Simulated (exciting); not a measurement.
Two BSE runs for the Cl K edge of SrCl2, space group Fm-3m. Run A: exciting, all-electron LAPW+lo, PBE, exchange and screened direct term (singlet BSE), 4×4×4 shifted k points, 35 conduction bands, |G+q| up to 3 bohr⁻¹, full RPA screening with nempty = 63, Lorentzian half width 0.45 eV. Run B differs in one setting: k mesh, kernel cutoff, basis, band set, screening or width.

Energy from the Kohn–Sham onset, core level to the lowest empty state found on the meshes used; one zero for both, scaled to A's maximum:

```csv
E (eV),A,B
-5.5,0.01,0.01
-5.0,0.02,0.01
-4.5,0.02,0.02
-4.0,0.02,0.02
-3.5,0.03,0.03
-3.0,0.04,0.03
-2.5,0.06,0.05
-2.0,0.09,0.07
-1.5,0.19,0.14
-1.0,0.35,0.30
-0.5,0.47,0.38
0.0,0.86,0.67
0.5,0.94,0.96
1.0,0.60,0.70
1.5,0.39,0.43
2.0,0.32,0.32
2.5,0.28,0.28
3.0,0.27,0.25
3.5,0.25,0.24
4.0,0.27,0.24
4.5,0.32,0.28
5.0,0.28,0.28
5.5,0.24,0.24
6.0,0.20,0.20
6.5,0.19,0.17
7.0,0.19,0.18
7.5,0.17,0.17
8.0,0.13,0.13
8.5,0.13,0.11
9.0,0.15,0.12
9.5,0.16,0.14
10.0,0.16,0.15
10.5,0.16,0.14
11.0,0.17,0.14
11.5,0.17,0.15
12.0,0.17,0.15
12.5,0.16,0.13
13.0,0.19,0.13
13.5,0.23,0.17
14.0,0.21,0.19
14.5,0.17,0.16
15.0,0.16,0.14
15.5,0.16,0.13
16.0,0.19,0.13
16.5,0.22,0.16
17.0,0.17,0.17
17.5,0.14,0.13
18.0,0.14,0.11
18.5,0.14,0.11
19.0,0.14,0.11
```

Which is the likeliest?

The added local orbitals (Ha) from 0.9 to none. The spectrum differs from run A by 15 % r.m.s. Moving the earlier curve by +0.2 eV leaves 8 %. The first bright state moves from -1.06 to -0.86 eV. The lowest bare transition of this run lies at 0.48 eV, against 0.26. The linearised basis grows poor far above its energy parameter. Other settings could leave a like mark; this is the change that was made.

Measured cost of this study's runs, whether or not they are used above (exciting, PBE, LAPW, SrCl2, 3 atoms), all on 4 MPI ranks of Intel Xeon at 2.70GHz, shared host:

| run | k-mesh | empty bands | runs | wall time |
| --- | --- | --- | --- | --- |
| SCF | 3×3×3 | – | 2 | 28 to 33 s each |
| core-level BSE | 4×4×4 | 35 | 2 | 28 to 31 min each |

Each time is that of one step. Some steps read the files of earlier runs, which need not all be listed here.

[Banner, clock and machine lines of the logs are left out without a mark of their own.]

[Logs are printed without paths, hosts, clocks, repeated set-up lines and the standing remarks that a program may print on its own settings, such as how far it seeks lower states.]

[Hosts, paths, dates, database ids (printed as entryN), source tags and the programs' standing remarks are cut or masked in the printed files.]
